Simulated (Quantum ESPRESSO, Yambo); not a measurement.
# NaYS2 (R-3m): changed settings of a GW run in Yambo

Aim: change inputs of a GW run on NaYS2 (R-3m) and see what moves.

Main program and level: Yambo 5.3.0; LDA and many-body steps on it, plane waves.

Most raw output is cut from this account.

## 1. Starting point

Symmetry: R-3m, No. 166, trigonal system. Conventional cell: a = 3.960 Å, b = 3.960 Å, c = 19.867 Å, α = 90.00°, β = 90.00°, γ = 120.00°. Nearest to Na lie 6 S at 2.91 Å. Nearest to Y lie 6 S at 2.74 Å. Nearest to S lie 3 Y at 2.74 Å and 3 Na at 2.91 Å. Farther neighbours and most contacts between anions are not listed.

As a file:

```xyz
4
Lattice="1.9802 1.1433 6.6223 -1.9802 1.1433 6.6223 0.0000 -2.2865 6.6223" Properties=species:S:1:pos:R:3 pbc="T T T"
Na    0.0000    0.0000    0.0000
Y     0.0000    0.0000    9.9335
S     0.0000    0.0000    4.8197
S     0.0000    0.0000   15.0473
```

The cell and positions come from the Crystallography Open Database and are kept as given unless a step says otherwise.

## 2. Base

This step: Yambo 5.3.0; G0W0 on LDA, plane waves, norm-conserving pseudopotentials.

G0W0 replaces the xc potential by the self-energy, built once from these orbitals. Only a window of levels is corrected, while the sums run over the empty bands that the input names.

Contents of gw2.in:

```
HF_and_locXC
gw0
dyson
ppa
em1d
rim_cut
RandQpts= 1000000
RandGvec= 1 RL
EXXRLvcs= 76 Ry
VXCRLvcs= 304 Ry
Chimod= "HARTREE"
% BndsRnXp
 1 | 169 |
%
NGsBlkXp= 10 Ry
% LongDrXp
 1 | 1 | 1 |
%
% GbndRnge
 1 | 169 |
%
DysSolver= "n"
ExtendOut
PPAPntXp= 27.21138 eV
% QPkrange
 1 | 1 | 15 | 18 |
 7 | 7 | 15 | 18 |
%
```

The run is started by

```bash
> OMP_NUM_THREADS=1 mpirun -n 4 yambo -F gw2.in -J gw2 -C gw2 > gw2.log
```

Wall time 14 min (4 MPI ranks of Arm Neoverse V1, shared host); peak memory 5.2 GiB; 56 min of CPU time.

This step gave:

```yaml
g0w0_gap_on_the_points_computed: 3.825 eV
starting_gap_on_the_mesh: 2.103 eV
k_of_the_valence_top: 0, 0, 0
k_of_the_conduction_bottom: 0, -0.5, -0.5
least_direct_g0w0_gap_on_the_computed_points: 4.703 eV
z_at_the_valence_top: 0.7822
z_at_the_conduction_bottom: 0.8151
```

The gap on the mesh goes from 2.10 eV to 3.82 eV, a correction of +1.72 eV.

## 3. Exchange cutoff

gw6.in, as its differences from gw2.in of step 2:

```diff
@@ -8,3 +8,3 @@
 RandGvec= 1 RL
-EXXRLvcs= 76 Ry
+EXXRLvcs= 19 Ry
 VXCRLvcs= 304 Ry
```

The run is started by

```bash
> OMP_NUM_THREADS=1 mpirun -n 4 yambo -F gw6.in -J gw6,gw2_W -C gw6 > gw6.log
```

It took 2.4 min on 4 MPI ranks; peak memory 5 GiB.

This step gave:

```yaml
g0w0_gap_on_the_points_computed: 3.837 eV
starting_gap_on_the_mesh: 2.103 eV
k_of_the_valence_top: 0, 0, 0
k_of_the_conduction_bottom: 0, -0.5, -0.5
least_direct_g0w0_gap_on_the_computed_points: 4.706 eV
z_at_the_valence_top: 0.7822
z_at_the_conduction_bottom: 0.8151
```

## 4. More bands than the database holds

Contents of gw8.in:

```
HF_and_locXC
gw0
dyson
ppa
em1d
rim_cut
RandQpts= 1000000
RandGvec= 1 RL
EXXRLvcs= 76 Ry
VXCRLvcs= 304 Ry
Chimod= "HARTREE"
% BndsRnXp
 1 | 1173 |
%
NGsBlkXp= 10 Ry
% LongDrXp
 1 | 1 | 1 |
%
% GbndRnge
 1 | 1173 |
%
DysSolver= "n"
ExtendOut
PPAPntXp= 27.21138 eV
% QPkrange
 1 | 1 | 15 | 18 |
 7 | 7 | 15 | 18 |
%
```

The run is started by

```bash
> OMP_NUM_THREADS=1 mpirun -n 4 yambo -F gw8.in -J gw8 -C gw8 > gw8.log
```

Elapsed: 4.2 s, on 4 MPI ranks; peak memory 1.4 GiB.

The run stopped with an error after 4.2 s.

The fault put into this input: more bands than the database holds.

## 5. Side by side

Times are wall times on 4 MPI ranks of Arm Neoverse V1, shared host, good to a factor of about two.

```csv
run,mesh,bands,screening cutoff (eV),DFT gap (eV),gap on the mesh (eV),direct (eV),time
base,4×4×4,169,136.1,2.103,3.825,4.703,14 min
exchange cutoff,4×4×4,169,136.1,2.103,3.837,4.706,2.4 min
```

## 6. Outcome

| Quantity | Value |
| --- | --- |
| base | 3.825 eV |
| exchange cutoff | 3.837 eV |
| known limits | not at the basis limit; no spin-orbit coupling |

In words: Exchange cutoff: +0.012 eV against base (keys changed: EXXRLvcs). Bands and cutoff are finite, so the gap is not at the basis limit. The miss can reach some tenths of an eV and take either sign; the mesh is an error of its own. In the G0W0 runs levels were corrected at 2 k points alone, so a gap called «on the mesh» is the least over those, and an edge elsewhere would be missed. The many-body steps are scalar-relativistic: spin-orbit coupling is not in them.

[Paths, hosts, dates, memory and timing lines, banners, echoed tables and standing remarks are left out of the program output.]

[Logs are printed without paths, hosts, clocks, repeated set-up lines and the standing remarks that a program may print on its own settings, such as how far it seeks lower states.]

[Runs of the session that timed out or met a known fault of the program may be left out.]

[Hosts, paths, dates, database ids (printed as entryN), source tags and the programs' standing remarks are cut or masked in the printed files.]

[This study's Quantum ESPRESSO runs used version 7.5.]
